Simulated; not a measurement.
# Sensitivity of the G0W0 gap of CaTiO3 (Perovskite)

A base run on CaTiO3 (Perovskite), then changed inputs.

Method: G0W0 on LDA, plane waves, PAW.

## Step 1: Starting point

It takes space group Pnma (No. 62, orthorhombic). The conventional cell has a = 5.440 Å, b = 7.639 Å, c = 5.380 Å, α = 90.00°, β = 90.00°, γ = 90.00°. Nearest to Ca lie 10 O at 2.36 to 3.05 Å. Ti has 6 O at 1.95 to 1.96 Å nearest. O has 2 Ti at 1.95 Å and 4 Ca at 2.36 to 3.05 Å nearest. Nearest to O lie 2 Ti at 1.96 Å and 3 Ca at 2.38 to 2.66 Å. Farther neighbours and most contacts between anions are not listed.

The cell and positions come from the Crystallography Open Database and are kept as given unless a step says otherwise. The default PAW set here is soft_2. Its files were made with PBE.

## Step 2: The base run: 2×2×2 mesh, 433 empty bands, screening to 90 eV

G0W0 replaces the xc potential by the self-energy, built once from these orbitals. Only a window of levels is corrected, while the sums run over the empty bands that the input names.

The input, input.yaml:

```yaml
crystal:
  lattice:
    - [5.44, 0.0, 0.0]
    - [0.0, 7.639, 0.0]
    - [0.0, 0.0, 5.38]
  atoms:
    - { symbol: Ca, position: [0.0356, 0.25, 0.00648] }
    - { symbol: Ca, position: [0.9644, 0.75, 0.99352] }
    - { symbol: Ca, position: [0.4644, 0.75, 0.50648] }
    - { symbol: Ca, position: [0.5356, 0.25, 0.49352] }
    - { symbol: Ti, position: [0.5, 0.0, 0.0] }
    - { symbol: Ti, position: [0.5, 0.5, 0.0] }
    - { symbol: Ti, position: [0.0, 0.0, 0.5] }
    - { symbol: Ti, position: [0.0, 0.5, 0.5] }
    - { symbol: O, position: [0.9839, 0.25, 0.5711] }
    - { symbol: O, position: [0.0161, 0.75, 0.4289] }
    - { symbol: O, position: [0.5161, 0.75, 0.0711] }
    - { symbol: O, position: [0.4839, 0.25, 0.9289] }
    - { symbol: O, position: [0.2888, 0.0373, 0.2897] }
    - { symbol: O, position: [0.7112, 0.5373, 0.7103] }
    - { symbol: O, position: [0.2112, 0.9627, 0.7897] }
    - { symbol: O, position: [0.7888, 0.4627, 0.2103] }
    - { symbol: O, position: [0.7112, 0.9627, 0.7103] }
    - { symbol: O, position: [0.2888, 0.4627, 0.2897] }
    - { symbol: O, position: [0.7888, 0.0373, 0.2103] }
    - { symbol: O, position: [0.2112, 0.5373, 0.7897] }
kpoints:
  mp_grid: { grid: [2, 2, 2] }
hamiltonian:
  xc: lda
scf:
  occupations: { method: fixed }
gw:
  n_empty_bands: 433
  ecut_chi: 90
  qp_bands: [v4, c4]
  qp_kpoints: band_edges
  screening: { model: contour_deformation }
```

The run is started by

```
$ dft run input.yaml --threads 8 --pin off --max-ram 55296MiB --backend cuda --events-out ev --progress --plain --runs-dir out --devices 1 --max-vram 24GiB
```

Numbers of over 12 decimals in the logs are rounded to 6 here.

Output:

```text
GPUs: using 1 of 1 available (devices: 1).
Engine: dft, x86_64-unknown-linux-gnu
Pseudopotentials: kind: paw
Pseudopotential: Ca, paw, valence charge 10, recommended cutoff 420 eV (normal), Ca.paw
Pseudopotential: Ti, paw, valence charge 12, recommended cutoff 420 eV (normal), Ti.paw
Pseudopotential: O, paw, valence charge 6, recommended cutoff 420 eV (normal), O.paw
Functional definition: SPW92
  exchange = slater_x
  correlation = pw_c
device memory: the entry about to start is reckoned to put 10.7 GiB on a device that reports 78.6 GiB free (of which the cap on the GPU budget leaves the run 24.0 GiB)
GPU FFT provider: cuFFT
GPU libraries: cuBLAS 13.8.2, cuFFT 12.4.0, cuSOLVER 12.3.4
Crystal: 20 atoms, lattice volume = 223.572 Å³
Basis set: ecut = 420 eV, 4351 PW (Γ)
Bands: 100, of which v1, the nominal top of the filled ones, is band 80 counted from 1 (79 counted from 0)
Symmetry: 8 space group operations
Space group: Pnma (ITA 62), of the structure as read, at distance tolerance 6.1e-5 Å
k-points: 8
Non-local potential: Ca, projectors of the file, l = 0: 3, l = 1: 2, l = 2: 2
Non-local potential: Ti, projectors of the file, l = 0: 3, l = 1: 2, l = 2: 3, l = 3: 1
Non-local potential: O, projectors of the file, l = 0: 2, l = 1: 2, l = 2: 1
PAW form: soft (Blöchl's): semilocal exchange-correlation on the pseudo side does not see the compensation charge
PAW frozen core: Ca, regenerated for the run's functional, and the local potential with it (the file was generated under x = pbe(κ = 0.804, μ = 0.219515), c = pbe(β = 0.066725))
PAW frozen core: Ti, regenerated for the run's functional, and the local potential with it (the file was generated under x = pbe(κ = 0.804, μ = 0.219515), c = pbe(β = 0.066725))
PAW frozen core: O, regenerated for the run's functional, and the local potential with it (the file was generated under x = pbe(κ = 0.804, μ = 0.219515), c = pbe(β = 0.066725))
PAW one-centre angular grid: Ca, 110 points (default); XC on 64 Gauss nodes
PAW one-centre angular grid: Ti, 590 points (default); XC on 64 Gauss nodes
PAW one-centre angular grid: O, 110 points (default); XC on 64 Gauss nodes
Initial density: superposition of atomic densities (neutral atoms: chi_scale 0, normalization atom), corrected by the library's trained network
Initial wavefunctions: pseudopotential atomic-orbital guess
GPU buffer pool allocated for 77760 grid points (all kernels)
GPU transforms: local potential and band sums: pruned to the plane-wave sphere, on 40×54×36
Functional: x = slater, c = lda
SCF iter   1: F=—  HF=-23590.520643 eV  |F-HF|=—  |Δ(HF+E_count)|=         —  Δρ=1.85e-2  dr2=6.97e-1  ethr=1.77e-3  ⟨swp⟩=4.1  Hψ=2822  notcnv=0  defer=122
[...]
Fermi energy:    8.684900 eV
--- Per-component energies (eV) ---
  E_band       = -1101.454483
  E_kinetic    = 4299.794478
  E_local      = -9485.008127  (includes V_loc(G=0)·N_el)
  E_nonlocal   = 889.018025
  E_hartree    = 3435.382089
  E_xc         = -1810.914063
  E_vxc        = -2302.942695  (∫ρ·V_xc dr)
  E_paw        = -9014.464761  (= ΣΔE_a)
  E_vpaw       = -1373.113870  (= ΣTr[D̂ρ^β])
  E_aug_tail   = 0.030576  (compensation charges beyond the density's cutoff)
  E_ewald      = -11907.795309
  E_core_change = 3.599522  (= ΣΔE_core)
  E_smearing   = -0.000000  (= −TS)
  E_closure    = -0.000000  (closes the sum)
  Σ components = -23590.357569   (vs F -23590.357569, Δ=0.00e0)
--- Band table (eV; the first three rows and the last of 8) ---
  k-point 0: bands = [... 76 lower, 8.5990, 8.6313, 8.6500, 8.6849, 10.9796, 10.9870, 11.0647, 11.2033, ... 16 higher]
  k-point 1: bands = [... 76 lower, 8.2566, 8.2566, 8.4154, 8.4154, 11.9412, 11.9412, 11.9795, 11.9795, ... 16 higher]
  k-point 2: bands = [... 76 lower, 8.4946, 8.4946, 8.5864, 8.5864, 11.1036, 11.1036, 11.8777, 11.8777, ... 16 higher]
  k-point 7: bands = [... 76 lower, 8.3442, 8.3442, 8.3442, 8.3442, 11.9729, 11.9729, 11.9729, 11.9729, ... 16 higher]
--- G₀W₀: contour deformation, 6 samples at zero and on the imaginary axis and 1 off it, 8 q-points, 433 empty bands' worth ---
  eigenvalues of the whole cell's RPA ε∞ on this k-mesh (on a slab, of 1 + 4πα/V) = 6.7505, 7.2095, 7.6385; static W/v taken at q = 0 is 0.137119
  bands read: the sum over 513 bands ends inside a degenerate multiplet in 7 slots, whose members it reads at an even weight; the widest, k=6: bands 513 to 516 (counted from 1) at 1/4 each
  gw.qp_kpoints: band_edges: 8 of 8 stored k-points solved, in 1 pass; an edge of the gap read off the rows below is read off those points alone
  `?` marks the rows in doubt; gw_qp.tsv's column doubts and the gw_qp event give each row's grounds
    ik  band        ε_KS         Σx   Σc(E_QP)       V_xc       Z   E_QP_lin       E_QP  E_QP is
     0    77      8.5990   -26.2529     4.7682   -21.4691  0.7249     8.5834     8.5834  root
     0    78      8.6313   -25.8504     4.9366   -20.8621  0.7154     8.5796     8.5797  root
     0    79      8.6500   -26.2067     4.6884   -21.5180  0.7267     8.6497     8.6497  root
     0    80      8.6849   -26.3611     4.7776   -21.5720  0.7253     8.6733     8.6733  root
     0    81     10.9796   -12.7877    -6.5747   -21.0532  0.7348    12.7481    12.6705  root
     0    82     10.9870   -13.1298    -6.4237   -21.2142  0.7326    12.7221    12.6476  root
     0    83     11.0647   -12.8233    -6.6959   -21.2067  0.7301    12.8352    12.7521  root
     0    84     11.2033   -13.0283    -6.9011   -21.6425  0.7258    13.0053    12.9163  root
[...]
5    83     12.3920   -14.8254    -6.7122   -23.2363  0.7077    14.1910    14.0907  root ?
     5    84     12.3920   -14.8254    -6.7122   -23.2363  0.7077    14.1910    14.0907  root ?
[...]
7    81     11.9729   -14.2703    -6.5815   -22.5039  0.7127    13.7111    13.6250  root
     7    82     11.9729   -14.2703    -6.5815   -22.5039  0.7127    13.7111    13.6250  root
     7    83     11.9729   -14.2703    -6.5815   -22.5039  0.7127    13.7111    13.6250  root
     7    84     11.9729   -14.2703    -6.5815   -22.5039  0.7127    13.7111    13.6250  root
[key lines of the parts left out:]
SCF converged after 8 iterations
Free energy (F): -23590.357569 eV
```

It took 5.6 s on 1 × NVIDIA H100 80GB HBM3 with 8 threads of AMD EPYC 7R13 (Zen 3), shared host; peak memory 1.8 GiB; 15 s of CPU time.

Numbers from this step:

* bands summed: 513
* RPA ε∞ on this mesh (eigenvalues): 6.751, 7.209, 7.638
* plane waves in the screening matrix: 427
* q-points in the mesh: 8
* G0W0 gap on the mesh: 3.974 eV
* k of the valence top: 0, 0, 0
* k of the conduction bottom: 0, 0, 0
* starting gap on the mesh: 2.295 eV
* Z at the valence top: 0.7253
* Z at the conduction bottom: 0.7326
* least direct G0W0 gap on the computed points: 3.974 eV

The gap on the mesh goes from 2.29 eV to 3.97 eV, a correction of +1.68 eV. Between the two edge states, bare exchange in place of the xc potential would open the gap by 12.87 eV, and correlation takes back 11.20 eV.

## Step 3: Variant: plasmon pole at a typed frequency

Changes to input.yaml since step 2:

```diff
@@ -33,6 +33,7 @@
 gw:
-  n_empty_bands: 433
-  ecut_chi: 90
+  n_empty_bands: 507
+  ecut_chi: 100
   qp_bands: [v4, c4]
   qp_kpoints: band_edges
-  screening: { model: contour_deformation }
+  screening: { model: godby_needs }
+  plasmon_pole_fit_frequency: 40
```

Output:

```text
GPUs: using 1 of 1 available (devices: 1).
[...]
GPU FFT provider: cuFFT
GPU libraries: cuBLAS 13.8.2, cuFFT 12.4.0, cuSOLVER 12.3.4
Crystal: 20 atoms, lattice volume = 223.572 Å³
Basis set: ecut = 420 eV, 4351 PW (Γ)
Bands: 100, of which v1, the nominal top of the filled ones, is band 80 counted from 1 (79 counted from 0)
[... 1 set-up line as in the run before ...]
[...]
k-points: 8
[...]
GPU buffer pool allocated for 77760 grid points (all kernels)
[...]
SCF iter   1: F=—  HF=-23590.520643 eV  |F-HF|=—  |Δ(HF+E_count)|=         —  Δρ=1.85e-2  dr2=6.97e-1  ethr=1.77e-3  ⟨swp⟩=4.1  Hψ=2822  notcnv=0  defer=122
[...]
SCF iter   8: F=-23590.357569 eV  HF=-23590.357569 eV  |F-HF|=8.67e-9  |Δ(HF+E_count)|=   2.35e-7  Δρ=4.07e-6  dr2=2.96e-8  ethr=6.25e-11  ⟨swp⟩=1.0  Hψ=1898  notcnv=0
SCF 1 converged in 8 iterations: F = -23590.357569 eV  dr2 = 2.96e-8
[...]
NSCF: frozen V_eff on 8 k-points
[...]
G₀W₀ screening: q 1/8
[... further progress lines ...]
SCF converged after 8 iterations
Free energy (F): -23590.357569 eV
[...]
Internal energy: -23590.357569 eV  (E = F + TS)
E sigma→0 (E₀):  -23590.357569 eV
Fermi energy:    8.684900 eV
[...]
--- Band table (eV; the first three rows and the last of 8) ---
  k-point 0: bands = [... 76 lower, 8.5990, 8.6313, 8.6500, 8.6849, 10.9796, 10.9870, 11.0647, 11.2033, ... 16 higher]
  k-point 1: bands = [... 76 lower, 8.2566, 8.2566, 8.4154, 8.4154, 11.9412, 11.9412, 11.9795, 11.9795, ... 16 higher]
  k-point 2: bands = [... 76 lower, 8.4946, 8.4946, 8.5864, 8.5864, 11.1036, 11.1036, 11.8777, 11.8777, ... 16 higher]
  k-point 7: bands = [... 76 lower, 8.3442, 8.3442, 8.3442, 8.3442, 11.9729, 11.9729, 11.9729, 11.9729, ... 16 higher]
--- G₀W₀: ω_p = 40.0000 eV, 8 q-points, 507 empty bands' worth ---
[...]
GN-PPA: 664006/2082049 pairs with Re ω̃² < 0 across q-mesh
[...]
0    77      8.5990   -26.2529     4.7569   -21.4691  0.7780     8.5721     8.5721  root
     0    78      8.6313   -25.8504     4.9149   -20.8621  0.7737     8.5580     8.5580  root
     0    79      8.6500   -26.2067     4.6810   -21.5180  0.7782     8.6423     8.6423  root
     0    80      8.6849   -26.3611     4.7665   -21.5720  0.7774     8.6622     8.6622  root
     0    81     10.9796   -12.7877    -6.5122   -21.0532  0.7919    12.7516    12.7330  root
     0    82     10.9870   -13.1298    -6.3609   -21.2142  0.7893    12.7287    12.7104  root
     0    83     11.0647   -12.8233    -6.6193   -21.2067  0.7888    12.8502    12.8287  root
     0    84     11.2033   -13.0283    -6.8113   -21.6425  0.7862    13.0296    13.0061  root
[...]
7    81     11.9729   -14.2703    -6.4401   -22.5039  0.7788    13.7933    13.7664  root
     7    82     11.9729   -14.2703    -6.4401   -22.5039  0.7788    13.7933    13.7664  root
     7    83     11.9729   -14.2703    -6.4401   -22.5039  0.7788    13.7933    13.7664  root
     7    84     11.9729   -14.2703    -6.4401   -22.5039  0.7788    13.7933    13.7664  root
```

It took 10 s on 1 × NVIDIA H100 80GB HBM3 with 8 threads; peak memory 2 GiB; 40 s of CPU time.

The G0W0 gap on the mesh is 4.048 eV.

Against the base:

```
                   setting                 base       variant
               empty bands                  433           507
     screening cutoff (eV)                   90           100
           frequency model  contour deformation  plasmon pole
plasmon pole fit frequency                    -            40
```

```csv
quantity,variant,base
starting gap on the mesh,2.295,2.295
G0W0 gap on the mesh,4.048,3.974
least direct G0W0 gap on the computed points,4.048,3.974
Z at the valence top,0.777,0.725
Z at the conduction bottom,0.789,0.733
```

## Step 4: Variant: wider window of levels

Changes to input.yaml since step 3:

```diff
@@ -35,5 +35,4 @@
   ecut_chi: 100
-  qp_bands: [v4, c4]
-  qp_kpoints: band_edges
-  screening: { model: godby_needs }
-  plasmon_pole_fit_frequency: 40
+  qp_bands: [v6, c4]
+  qp_kpoints: [[0, 0, 0]]
+  screening: { model: contour_deformation }
```

Output:

```text
GPUs: using 1 of 1 available (devices: 1).
[...]
GPU FFT provider: cuFFT
GPU libraries: cuBLAS 13.8.2, cuFFT 12.4.0, cuSOLVER 12.3.4
Crystal: 20 atoms, lattice volume = 223.572 Å³
Basis set: ecut = 420 eV, 4351 PW (Γ)
Bands: 100, of which v1, the nominal top of the filled ones, is band 80 counted from 1 (79 counted from 0)
[... 1 set-up line as in the run before ...]
[...]
k-points: 8
[...]
GPU buffer pool allocated for 77760 grid points (all kernels)
[...]
SCF iter   1: F=—  HF=-23590.520643 eV  |F-HF|=—  |Δ(HF+E_count)|=         —  Δρ=1.85e-2  dr2=6.97e-1  ethr=1.77e-3  ⟨swp⟩=4.1  Hψ=2822  notcnv=0  defer=122
[...]
SCF iter   8: F=-23590.357569 eV  HF=-23590.357569 eV  |F-HF|=8.67e-9  |Δ(HF+E_count)|=   2.35e-7  Δρ=4.07e-6  dr2=2.96e-8  ethr=6.25e-11  ⟨swp⟩=1.0  Hψ=1898  notcnv=0
SCF 1 converged in 8 iterations: F = -23590.357569 eV  dr2 = 2.96e-8
[...]
G₀W₀ screening: q 1/8
[... further progress lines ...]
SCF converged after 8 iterations
Free energy (F): -23590.357569 eV
[...]
Internal energy: -23590.357569 eV  (E = F + TS)
E sigma→0 (E₀):  -23590.357569 eV
Fermi energy:    8.684900 eV
[...]
--- Band table (eV; the first three rows and the last of 8) ---
  k-point 0: bands = [... 76 lower, 8.5990, 8.6313, 8.6500, 8.6849, 10.9796, 10.9870, 11.0647, 11.2033, ... 16 higher]
  k-point 1: bands = [... 76 lower, 8.2566, 8.2566, 8.4154, 8.4154, 11.9412, 11.9412, 11.9795, 11.9795, ... 16 higher]
  k-point 2: bands = [... 76 lower, 8.4946, 8.4946, 8.5864, 8.5864, 11.1036, 11.1036, 11.8777, 11.8777, ... 16 higher]
  k-point 7: bands = [... 76 lower, 8.3442, 8.3442, 8.3442, 8.3442, 11.9729, 11.9729, 11.9729, 11.9729, ... 16 higher]
[...]
0    75      8.4853   -25.0871     4.6654   -20.3532  0.7160     8.4167     8.4168  root
     0    76      8.4936   -25.1611     4.6220   -20.4705  0.7153     8.4250     8.4251  root
     0    77      8.5990   -26.2529     4.7102   -21.4691  0.7239     8.5254     8.5255  root
     0    78      8.6313   -25.8504     4.8840   -20.8621  0.7143     8.5268     8.5270  root
     0    79      8.6500   -26.2067     4.6311   -21.5180  0.7257     8.5924     8.5924  root
     0    80      8.6849   -26.3611     4.7197   -21.5720  0.7243     8.6154     8.6156  root
     0    81     10.9796   -12.7877    -6.6298   -21.0532  0.7341    12.6864    12.6154  root
     0    82     10.9870   -13.1298    -6.4816   -21.2142  0.7319    12.6575    12.5897  root
     0    83     11.0647   -12.8233    -6.7526   -21.2067  0.7295    12.7712    12.6955  root
     0    84     11.2033   -13.0283    -6.9588   -21.6425  0.7251    12.9395    12.8586  root
```

Elapsed: 5.3 s, on 1 × NVIDIA H100 80GB HBM3 with 8 threads; peak memory 1.8 GiB; 15 s of CPU time.

Absolute levels on the run's own zero. QP, by row:

| k index | band | KS (eV) | Sigma_x (eV) | Sigma_c (eV) | Vxc (eV) | Z | QP linearised (eV) | QP (eV) | source | doubts |
| --- | --- | --- | --- | --- | --- | --- | --- | --- | --- | --- |
| 0 | 75 | 8.485 | -25.09 | 4.665 | -20.35 | 0.716 | 8.417 | 8.417 | root |  |
| 0 | 76 | 8.494 | -25.16 | 4.622 | -20.47 | 0.7153 | 8.425 | 8.425 | root |  |
| 0 | 77 | 8.599 | -26.25 | 4.71 | -21.47 | 0.7239 | 8.525 | 8.525 | root |  |
| 0 | 78 | 8.631 | -25.85 | 4.884 | -20.86 | 0.7143 | 8.527 | 8.527 | root |  |
| 0 | 79 | 8.65 | -26.21 | 4.631 | -21.52 | 0.7257 | 8.592 | 8.592 | root |  |
| 0 | 80 | 8.685 | -26.36 | 4.72 | -21.57 | 0.7243 | 8.615 | 8.616 | root |  |
| 0 | 81 | 10.98 | -12.79 | -6.63 | -21.05 | 0.7341 | 12.69 | 12.62 | root |  |
| 0 | 82 | 10.99 | -13.13 | -6.482 | -21.21 | 0.7319 | 12.66 | 12.59 | root |  |
| 0 | 83 | 11.06 | -12.82 | -6.753 | -21.21 | 0.7295 | 12.77 | 12.7 | root |  |
| 0 | 84 | 11.2 | -13.03 | -6.959 | -21.64 | 0.7251 | 12.94 | 12.86 | root |  |

Against the base:

| setting | base | variant |
| --- | --- | --- |
| empty bands | 433 | 507 |
| screening cutoff (eV) | 90 | 100 |
| levels asked | v4 to c4 | v6 to c4 |
| points asked | band edges | [[0, 0, 0]] |

## Step 5: Results

- base: 3.97 eV, 5.6 s
- plasmon pole at a typed frequency: 4.05 eV, 10 s
- wider window of levels: direct gap at the listed points 3.97 eV, 5.3 s

What this shows: Plasmon pole at a typed frequency: the gap moves by +0.07 eV. The variant differs from the base in empty bands, screening cutoff, frequency model and plasmon pole fit frequency together, so the change can't be laid to one of them. Wider window of levels: only the listed points were computed; the least direct gap there is 3.97 eV, with empty bands, screening cutoff, levels asked and points asked changed against the base. All runs here use a coarse mesh and modest cutoffs; they test settings and are not final values. The 2×2×2 mesh is coarse for this cell (its supercell is 11 Å along the shortest edge). The RPA ε∞ on it, from the LDA start, is 6.75, 7.21 and 7.64; such meshes misread the long-range screening, most where the gap is narrow.

[Paths, hosts, dates, memory and timing lines, banners, echoed tables and standing remarks are left out of the program output.]

[Logs are printed without paths, hosts, clocks, repeated set-up lines and the standing remarks that a program may print on its own settings, such as how far it seeks lower states.]

[Runs of the session that timed out or met a known fault of the program may be left out.]

[Cells called generated may have been cut or substituted from an entry of the Crystallography Open Database or the Materials Project.]

[Hosts, paths, dates, database ids (printed as entryN), source tags and the programs' standing remarks are cut or masked in the printed files.]
